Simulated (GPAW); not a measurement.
# Bands by layer and vacuum level of monolayer ZrS3, part 2 of 4

Aim: the bands that angle-resolved photoemission would see on monolayer ZrS3, and the vacuum level.

GPAW 26.7.0; DFT, PBEsol, PAW datasets of GPAW, plane waves, scalar-relativistic.

So far, gap on the k-mesh (eV): step 2 (the crystal that the slab is cut from) 1.05.

## 3. Relaxing the atoms

System of this step: ZrS3. The cell holds 8 atoms: 6 S and 2 Zr. Cell: a = 5.178 Å, b = 3.652 Å, c = 20.912 Å, α = 90.0°, β = 90.0°, γ = 90.0°. It derives from ZrS3. How the cell was made: sheets cut from a layered crystal; 1 sheet. Regions: L1, 2 atoms (2 S); L2, 1 atom (1 Zr); L3, 1 atom (1 S); in, 2 atoms (1 S and 1 Zr); rest, 2 atoms (2 S). Vacuum lies along c.

Levels and vacuum steps follow bond lengths, so the atoms are relaxed first.

Input file run.py:

```python
import json
import numpy as np
from ase import Atoms
from ase.parallel import paropen
from gpaw import GPAW, PW, FermiDirac, Mixer, MixerDif, setup_paths
from ase.constraints import FixAtoms
from ase.optimize import BFGS
from ase.filters import FrechetCellFilter

setup_paths.insert(0, '.')
atoms = Atoms(['S', 'S', 'Zr', 'S', 'S', 'Zr', 'S', 'S'],
              cell=[[5.178484, 0.0, 0.0], [0.0, 3.651625, 0.0], [0.0, 0.0, 20.912011]],
              scaled_positions=[[0.936645, 0.25, 0.641354], [0.334358, 0.25, 0.641232], [0.135204, 0.75, 0.566202], [0.635296, 0.75, 0.523026], [0.135251, 0.25, 0.476974], [0.635343, 0.25, 0.433798], [0.436189, 0.75, 0.358768], [0.833902, 0.75, 0.358646]],
              pbc=(True, True, True))
params = dict(mode=PW(420),
              xc='PBEsol',
              kpts={'size': (4, 6, 1), 'gamma': True},
              occupations=FermiDirac(0.02),
              nbands=-8,
              maxiter=200,
              txt='gs.txt',
              mixer=Mixer(0.05, 8, 80))
atoms.calc = calc = GPAW(**params)
opt = BFGS(FrechetCellFilter(atoms, mask=[1, 1, 0, 0, 0, 1]), trajectory='relax.traj', logfile='relax.log')
done = opt.run(fmax=0.03, steps=45)
atoms.get_potential_energy()
ef = calc.get_fermi_level()
nk, ns = len(calc.get_ibz_k_points()), calc.get_number_of_spins()
out = dict(free=atoms.get_potential_energy(force_consistent=True), ef=ef, nel=calc.get_number_of_electrons(), cell=atoms.cell[:], frac=atoms.get_scaled_positions(wrap=False),
           eig=[[calc.get_eigenvalues(k, s) for k in range(nk)] for s in range(ns)], forces=atoms.get_forces(apply_constraint=False), done=bool(done))
out['v'] = calc.get_electrostatic_potential().mean(axis=(0, 1))
with paropen('out.json', 'w') as f:
    json.dump(out, f, default=lambda a: a.tolist())
```

Command:

```
$ gpaw-setup -f PBEsol S > setup.log
$ gpaw-setup -f PBEsol Zr > setup.log
$ OMP_NUM_THREADS=1 mpirun -n 4 gpaw python run.py > run.log
```

Numbers of over 12 decimals in the logs are rounded to 6 here.

What it wrote:

```text
__  _  _
 | _ |_)|_||  |
 |__||  | ||/\| - 26.7.0

units:  Angstrom and eV
cores:  4
OpenMP: True

Versions:

Paths:

Git-hashes:

OMP_NUM_THREADS: 1

Environment variables:
  GPAW_CPUPY:          False
  GPAW_DEBUG:          False
  GPAW_MPI_BACKEND:    cgpaw
  GPAW_MPI_OPTIONS:    None
  GPAW_NO_C_EXTENSION: False
  GPAW_NO_GPU_MPI:     False
  GPAW_TRACE:          False
  GPAW_USE_GPUS:       False

Input parameters:
  mode=PW(ecut=420.0),
  kpts=MonkhorstPack(size=(4, 6, 1), gamma=True),
  maxiter=200,
  mixer=Pulay(name='pulay', nmaxold=8, beta=0.05, weight=80, sigma=0.015, g_ss=None),
  nbands=-8,
  occupations=Occupations(name='fermi-dirac', width=0.02, fixmagmom=False),
  xc=XC(name='PBEsol')

Diagonalizing LCAO Hamiltonian
Converting LCAO to pw mode
   .------------.
  /|            |
 * |            |
 | |            |
 | |            |
 | |            |
 | |            |
 | |            |
 | |            |
 | |            |
 | |            |
 | |  S       S |
 | |Zr          |
 | |       S    |
 | |            |
 | S            |
 | |      Zr    |
 | |    S    S  |
 | |            |
 | |            |
 | |            |
 | |            |
 | |            |
 | |            |
 | |            |
 | |            |
 | .------------.
 |/            /
 *------------*

Atoms  # Å, Bohr magnetons
|   | symbol |        x |        y |         z |    initial magnetic moments |
|---|--------|----------|----------|-----------|-----------------------------|
| 0 |      S | 4.850401 | 0.912906 | 13.412002 | ( 0.0000,  0.0000,  0.0000) |
| 1 |      S | 1.731468 | 0.912906 | 13.409451 | ( 0.0000,  0.0000,  0.0000) |
| 2 |     Zr | 0.700152 | 2.738719 | 11.840422 | ( 0.0000,  0.0000,  0.0000) |
| 3 |      S | 3.289870 | 2.738719 | 10.937525 | ( 0.0000,  0.0000,  0.0000) |
| 4 |      S | 0.700395 | 0.912906 |  9.974486 | ( 0.0000,  0.0000,  0.0000) |
| 5 |     Zr | 3.290114 | 0.912906 |  9.071589 | ( 0.0000,  0.0000,  0.0000) |
| 6 |      S | 2.258798 | 2.738719 |  7.502560 | ( 0.0000,  0.0000,  0.0000) |
| 7 |      S | 4.318348 | 2.738719 |  7.500009 | ( 0.0000,  0.0000,  0.0000) |

Unit cell  # Å
| periodic |        x |        y |         z |   lengths |    angles |
|----------|----------|----------|-----------|-----------|-----------|
|      yes | 5.178484 | 0.000000 |  0.000000 |  5.178484 | 90.000000 |
|      yes | 0.000000 | 3.651625 |  0.000000 |  3.651625 | 90.000000 |
|      yes | 0.000000 | 0.000000 | 20.912011 | 20.912011 | 90.000000 |

Number of symmetries: 1
Symmetry operations  # r_c * U_cc + t_c -> r_c
|   | kind |            matrix            |
|---|------|------------------------------|
| 0 |  E   |  1, 0, 0,  0, 1, 0,  0, 0, 1 |

BZ-sampling:
  Number of BZ points: 24
  Number of IBZ points: 14

  Monkhorst-Pack size: [4, 6, 1]
  Monkhorst-Pack shift: [0.125, 0.083333, 0.0]

K-points  # in reciprocal-cell coordinates
|     |                                coordinates |     weight |
|-----|--------------------------------------------|------------|
|   0 | (  0.00000000,   0.00000000,   0.00000000) | 0.04166667 |
|   1 | (  0.00000000,   0.16666667,   0.00000000) | 0.08333333 |
|   2 | (  0.00000000,   0.33333333,   0.00000000) | 0.08333333 |
|   3 | (  0.00000000,   0.50000000,   0.00000000) | 0.04166667 |
|   4 | (  0.25000000,  -0.33333333,   0.00000000) | 0.08333333 |
|   5 | (  0.25000000,  -0.16666667,   0.00000000) | 0.08333333 |
|   6 | (  0.25000000,   0.00000000,   0.00000000) | 0.08333333 |
|   7 | (  0.25000000,   0.16666667,   0.00000000) | 0.08333333 |
|   8 | (  0.25000000,   0.33333333,   0.00000000) | 0.08333333 |
|   9 | (  0.25000000,   0.50000000,   0.00000000) | 0.08333333 |
| ... |                                            |            |
|  13 | (  0.50000000,   0.50000000,   0.00000000) | 0.04166667 |

Plane wave coefficients: 7766
Cutoff: 420.0 eV

Spin-components: 1 (collinear spins)
Bands:           38
Projectors:      42
Spin-degeneracy: 2
Datatype:        complex128

  Storage: CPU
  Wave functions: 65_653_056 bytes (16_413_264 per core)
  Projectors: 48_375_936 bytes (12_093_984 per core)

Parallelization:
  kpt:    4
  domain: 1
  band:   1

Density:
  Valence electrons: 60.0
  Components: 1
  Grid points: [ 25  18 100]
  Charge: 0.0  # |e|

Potential:
  Grid points: [ 25  18 100]

species:
  S:
    name:    Sulfur
    Z:       16.0
    valence: 6
    core:    10
    charge:  0.0  # [|e|]
    compensation charges:
      type: gauss
      rc: 0.24  # [Å]
      lmax: 2
    cutoffs:
      filter: 1.77  # [Å]
      core: 1.66  # [Å]
    projectors
    | kind |    occ | energy [eV] | rcut [Å] |
    |------|--------|-------------|----------|
    |   3s |  2.000 |     -17.192 |    0.974 |
    |   3p |  4.000 |      -6.978 |    0.979 |
    |    s |        |      10.020 |    0.974 |
    |    p |        |      20.234 |    0.979 |
    |    d |        |       0.000 |    0.900 |

    Using partial waves for S as LCAO basis

  Zr:
    name:    Zirconium
    Z:       40.0
    valence: 12
    core:    28
    charge:  0.0  # [|e|]
    compensation charges:
      type: gauss
      rc: 0.40  # [Å]
      lmax: 2
    cutoffs:
      filter: 2.39  # [Å]
      core: 1.59  # [Å]
    projectors
    | kind |    occ | energy [eV] | rcut [Å] |
    |------|--------|-------------|----------|
    |   4s |  2.000 |     -54.429 |    1.323 |
    |   5s |  2.000 |      -4.463 |    1.323 |
    |   4p |  6.000 |     -32.434 |    1.334 |
    |   5p |  0.000 |      -1.454 |    1.334 |
    |   4d |  2.000 |      -3.613 |    1.244 |
    |    d |        |      23.598 |    1.244 |

    Using partial waves for Zr as LCAO basis

Reference energy: -260716.897740  # eV

eigensolver:
  PPCG
  Converge bands: occupied
  niter=2

density mixing:
  Pulay-Mixer
  Linear mixing parameters: 0.05
  Old densities: 8
  Fourier metric: weight=80, sigma=0.015

occupation numbers:
  Fermi-Dirac:
    width: 0.0200  # eV

poisson solver:
  ecut: 3360.0  # eV

xc functional:
  name: PBEsol with 2 nearest neighbor stencil

Initialization done in: 3.292 s

convergence criteria:
- Maximum [total energy] change in last 3 cyles: 0.0005 eV / valence electron
- Maximum integral of absolute [dens]ity change: 0.0001 electrons / valence electron
- Maximum integral of absolute [eigenst]ate change: 4e-08 eV^2 / valence electron
maximum number of iterations: 200

SCF iterations
|iter     |     time |      energy | eigst |  dens |
|---------|----------|-------------|-------|-------|
|iter:   1|       0s |  -53.206271 | +0.37 |       |
|iter:   2|       1s |  -53.109065 | -1.18 | -1.09 |
[...]
| 1 |      S | 1.729288 | 0.897005 | 13.379106 | ( 0.0000,  0.0000,  0.0000) |
| 2 |     Zr | 0.686770 | 2.691015 | 11.830336 | ( 0.0000,  0.0000,  0.0000) |
| 3 |      S | 3.224138 | 2.691015 | 10.955279 | ( 0.0000,  0.0000,  0.0000) |
| 4 |      S | 0.686439 | 0.897005 |  9.956744 | ( 0.0000,  0.0000,  0.0000) |
| 5 |     Zr | 3.223807 | 0.897005 |  9.081670 | ( 0.0000,  0.0000,  0.0000) |
| 6 |      S | 2.181284 | 2.691015 |  7.532913 | ( 0.0000,  0.0000,  0.0000) |
| 7 |      S | 4.265396 | 2.691015 |  7.531835 | ( 0.0000,  0.0000,  0.0000) |

Unit cell  # Å
| periodic |        x |        y |         z |   lengths |    angles |
|----------|----------|----------|-----------|-----------|-----------|
|      yes | 5.075065 | 0.000000 |  0.000000 |  5.075065 | 90.000000 |
|      yes | 0.000000 | 3.588021 |  0.000000 |  3.588021 | 90.000000 |
|      yes | 0.000000 | 0.000000 | 20.912011 | 20.912011 | 90.000000 |

Number of symmetries: 1
Symmetry operations  # r_c * U_cc + t_c -> r_c
|   | kind |            matrix            |
|---|------|------------------------------|
| 0 |  E   |  1, 0, 0,  0, 1, 0,  0, 0, 1 |

BZ-sampling:
  Number of BZ points: 24
  Number of IBZ points: 14

  Monkhorst-Pack size: [4, 6, 1]
  Monkhorst-Pack shift: [0.125, 0.083333, 0.0]

K-points  # in reciprocal-cell coordinates
|     |                                coordinates |     weight |
|-----|--------------------------------------------|------------|
[...]
|   3 | (  0.00000000,   0.50000000,   0.00000000) | 0.04166667 |
|   4 | (  0.25000000,  -0.33333333,   0.00000000) | 0.08333333 |
|   5 | (  0.25000000,  -0.16666667,   0.00000000) | 0.08333333 |
|   6 | (  0.25000000,   0.00000000,   0.00000000) | 0.08333333 |
|   7 | (  0.25000000,   0.16666667,   0.00000000) | 0.08333333 |
|   8 | (  0.25000000,   0.33333333,   0.00000000) | 0.08333333 |
|   9 | (  0.25000000,   0.50000000,   0.00000000) | 0.08333333 |
| ... |                                            |            |
|  13 | (  0.50000000,   0.50000000,   0.00000000) | 0.04166667 |

Plane wave coefficients: 7488
Cutoff: 420.0 eV

Spin-components: 1 (collinear spins)
Bands:           38
Projectors:      42
Spin-degeneracy: 2
Datatype:        complex128

  Storage: CPU
  Wave functions: 62_912_192 bytes (15_728_048 per core)
  Projectors: 46_356_352 bytes (11_589_088 per core)

Parallelization:
  kpt:    4
  domain: 1
  band:   1

Density:
  Valence electrons: 60.0
  Components: 1
  Grid points: [ 24  18 100]
  Charge: 0.0  # |e|

Potential:
  Grid points: [ 24  18 100]

species:
  S:
    name:    Sulfur
    Z:       16.0
    valence: 6
    core:    10
    charge:  0.0  # [|e|]
    compensation charges:
      type: gauss
      rc: 0.24  # [Å]
      lmax: 2
    cutoffs:
      filter: 1.77  # [Å]
      core: 1.66  # [Å]
    projectors
    | kind |    occ | energy [eV] | rcut [Å] |
    |------|--------|-------------|----------|
    |   3s |  2.000 |     -17.192 |    0.974 |
    |   3p |  4.000 |      -6.978 |    0.979 |
    |    s |        |      10.020 |    0.974 |
    |    p |        |      20.234 |    0.979 |
    |    d |        |       0.000 |    0.900 |

    Using partial waves for S as LCAO basis

  Zr:
    name:    Zirconium
    Z:       40.0
    valence: 12
    core:    28
    charge:  0.0  # [|e|]
    compensation charges:
      type: gauss
      rc: 0.40  # [Å]
      lmax: 2
    cutoffs:
      filter: 2.39  # [Å]
      core: 1.59  # [Å]
    projectors
    | kind |    occ | energy [eV] | rcut [Å] |
    |------|--------|-------------|----------|
    |   4s |  2.000 |     -54.429 |    1.323 |
    |   5s |  2.000 |      -4.463 |    1.323 |
    |   4p |  6.000 |     -32.434 |    1.334 |
    |   5p |  0.000 |      -1.454 |    1.334 |
    |   4d |  2.000 |      -3.613 |    1.244 |
    |    d |        |      23.598 |    1.244 |

    Using partial waves for Zr as LCAO basis

Reference energy: -260716.897740  # eV

eigensolver:
  PPCG
  Converge bands: occupied
  niter=2

density mixing:
  Pulay-Mixer
  Linear mixing parameters: 0.05
  Old densities: 8
  Fourier metric: weight=80, sigma=0.015

occupation numbers:
  Fermi-Dirac:
    width: 0.0200  # eV

poisson solver:
  ecut: 3360.0  # eV

xc functional:
  name: PBEsol with 2 nearest neighbor stencil

Initialization done in: 2.014 s

convergence criteria:
- Maximum [total energy] change in last 3 cyles: 0.0005 eV / valence electron
- Maximum integral of absolute [dens]ity change: 0.0001 electrons / valence electron
- Maximum integral of absolute [eigenst]ate change: 4e-08 eV^2 / valence electron
maximum number of iterations: 200

SCF iterations
|iter     |     time |      energy | eigst |  dens |
|---------|----------|-------------|-------|-------|
|iter:   1|     346s |  -52.320617 | -1.86 |       |
|iter:   2|     348s |  -52.273259 | -2.55 | -1.91 |
|iter:   3|     350s |  -52.223791 | -1.81 | -2.03 |
|iter:   4|     353s |  -52.223398 | -3.68 | -2.48 |
|iter:   5|     355s |  -52.220714c| -3.41 | -2.53 |
|iter:   6|     357s |  -52.220480c| -4.19 | -2.96 |
|iter:   7|     359s |  -52.220452c| -4.91 | -3.10 |
|iter:   8|     361s |  -52.220462c| -5.27 | -3.33 |
|iter:   9|     363s |  -52.220464c| -5.37 | -3.44 |
|iter:  10|     365s |  -52.220460c| -6.29 | -3.94 |
|iter:  11|     367s |  -52.220462c| -6.14 | -3.95 |
|iter:  12|     368s |  -52.220461c| -6.30 | -4.14c|
|iter:  13|     369s |  -52.220461c| -7.74c| -4.64c|

Converged in 13 steps
SCF loop duration: 24.911 s (1.916 s/step)
Energy contributions relative to reference atoms: (reference = -260716.897740)

Energy contributions:
  Kinetic:          45.868432
  Coulomb:         -49.575942
  Zero:              0.624704
  External:          0.000000
  Xc:              -49.137655
  Entropy:          -0.000000
  Spinorbit:         0.000000
  ----------------------------
  Free energy:     -52.220461
  Extrapolated:    -52.220461

dipole moment: (1.516971, 0.000002, 0.000005)  # |e|*Ang

Fermi level: -0.317
Eigenvalues  # (at kpt = [0.000, 0.000, 0.000])
| band index |      eig [eV] | occ [0-2] |
|------------|---------------|-----------|
[...]
|        ... |               |           |
[...]
|         33 |         2.634 |     0.000 |
|         34 |         2.955 |     0.000 |
|         35 |         3.281 |     0.000 |
|         36 |         3.352 |     0.000 |
|         37 |         3.473 |     0.000 |

Gap: 0.965 eV
Transition (v -> c):
  (s=0, k=6, n=29, [0.25, 0.00, 0.00]) -> (s=0, k=0, n=30, [0.00, 0.00, 0.00])
Direct/indirect transitions are different
Direct gap: 1.034 eV
Transition at: (s=0, k=0, n=29, [0.00, 0.00, 0.00])

Stress tensor  # eV/Ang^3
|         x |         y |         z |
|-----------|-----------|-----------|
|  0.000659 | -0.000000 |  0.000010 |
| -0.000000 | -0.000014 | -0.000000 |
|  0.000010 | -0.000000 |  0.001379 |

Stress computation time: 1.533  # s

Forces  # eV/Ang
|        x |        y |        z |
|----------|----------|----------|
|  0.03019 |  0.00000 |  0.02154 |  # S    0
| -0.03029 |  0.00000 |  0.02253 |  # S    1
| -0.00139 | -0.00000 | -0.05008 |  # Zr   2
|  0.00076 | -0.00000 | -0.07291 |  # S    3
| -0.00067 | -0.00000 |  0.07286 |  # S    4
|  0.00137 |  0.00000 |  0.05039 |  # Zr   5
|  0.03045 | -0.00000 | -0.02258 |  # S    6
| -0.03022 | -0.00000 | -0.02159 |  # S    7

Force computation time: 0.273  # s
Interpolating wave functions to new cell

          S      S
         Zr
               S

       S
              Zr
            S     S

Atoms  # Å, Bohr magnetons
|   | symbol |        x |        y |         z |    initial magnetic moments |
|---|--------|----------|----------|-----------|-----------------------------|
| 0 |      S | 4.716355 | 0.897048 | 13.384383 | ( 0.0000,  0.0000,  0.0000) |
| 1 |      S | 1.727458 | 0.897048 | 13.383461 | ( 0.0000,  0.0000,  0.0000) |
| 2 |     Zr | 0.686182 | 2.691145 | 11.833410 | ( 0.0000,  0.0000,  0.0000) |
| 3 |      S | 3.221359 | 2.691145 | 10.952215 | ( 0.0000,  0.0
```

Run time: 7.4 min. Hardware: 4 MPI ranks of Intel Xeon 6975P-C (Granite Rapids), shared host.

Relaxation path:

```
step  energy less that of the first step (eV)  largest force (eV/Å)  volume (Å³)
   1                                   0.0000                0.3495       395.44
   2                                  -0.0102                0.2611       394.88
   3                                  -0.0462                0.2757       390.55
   4                                  -0.0550                0.2943       388.09
   5                                  -0.0630                0.1950       384.98
   6                                  -0.0661                0.1123       383.65
   7                                  -0.0680                0.1036       383.28
   8                                  -0.0690                0.1047       383.05
   9                                  -0.0697                0.0657       382.78
  10                                  -0.0697                0.0807       382.48
  11                                  -0.0698                0.0598       382.17
  12                                  -0.0695                0.0555       381.75
  13                                  -0.0694                0.0666       381.22
  14                                  -0.0696                0.0729       380.80
  15                                  -0.0696                0.0587       380.48
  16                                  -0.0698                0.0325       380.43
  17                                  -0.0697                0.0235       380.25
```

```
cell as run  before  after  change
      a (Å)   5.178  5.068  -2.1 %
      b (Å)   3.652  3.588  -1.7 %
```

The atoms that moved most (Å, along periodic axes as changes of fractional coordinates times the final cell, across vacuum about the mean position):

| atom | dx | dy | dz | length |
| --- | --- | --- | --- | --- |
| S8 | 0.033 | 0.000 | 0.025 | 0.042 |
| S1 | -0.033 | 0.000 | -0.025 | 0.042 |
| S2 | 0.032 | 0.000 | -0.023 | 0.040 |
| S7 | -0.032 | 0.000 | 0.023 | 0.040 |
| S4 | 0.000 | 0.000 | 0.009 | 0.009 |
| S5 | 0.000 | 0.000 | -0.009 | 0.009 |
| Zr6 | -0.001 | 0.000 | 0.007 | 0.007 |
| Zr3 | 0.001 | 0.000 | -0.007 | 0.007 |

Final coordinates:

```xyz
8
Lattice="5.0678 0.0000 0.0000 0.0000 3.5880 0.0000 0.0000 0.0000 20.9120" Properties=species:S:1:pos:R:3
S     4.7137    0.8970   13.3868
S     1.7263    0.8970   13.3860
Zr    0.6857    2.6910   11.8333
S     3.2196    2.6910   10.9463
S     0.6854    0.8970    9.9657
Zr    3.2192    0.8970    9.0787
S     2.1787    2.6910    7.5261
S     4.2591    2.6910    7.5253
```

Numbers from this step:

```
free energy                                                         : -52.2206 eV
Fermi energy                                                        : -0.3063 eV
gap on the k-mesh                                                   : 0.9689 eV
ionisation potential, upper face                                    : 5.916 eV
upper vacuum level less the lowest empty level (Kohn–Sham affinity) : 4.947 eV
ionisation potential, lower face                                    : 5.916 eV
```

The relaxation ends with a reported largest force of 0.023 eV/Å.

(Continued in part 3 of 4.)

[Logs are printed without paths, hosts, clocks, repeated set-up lines and the standing remarks that a program may print on its own settings, such as how far it seeks lower states.]

[Hosts, paths, dates, database ids (printed as entryN), source tags and the programs' standing remarks are cut or masked in the printed files.]

[Maps of the electrostatic potential energy from the unnamed code leave out the sawtooth potential of an applied field or a dipole correction, so their vacuum need not be flat; work functions include it.]
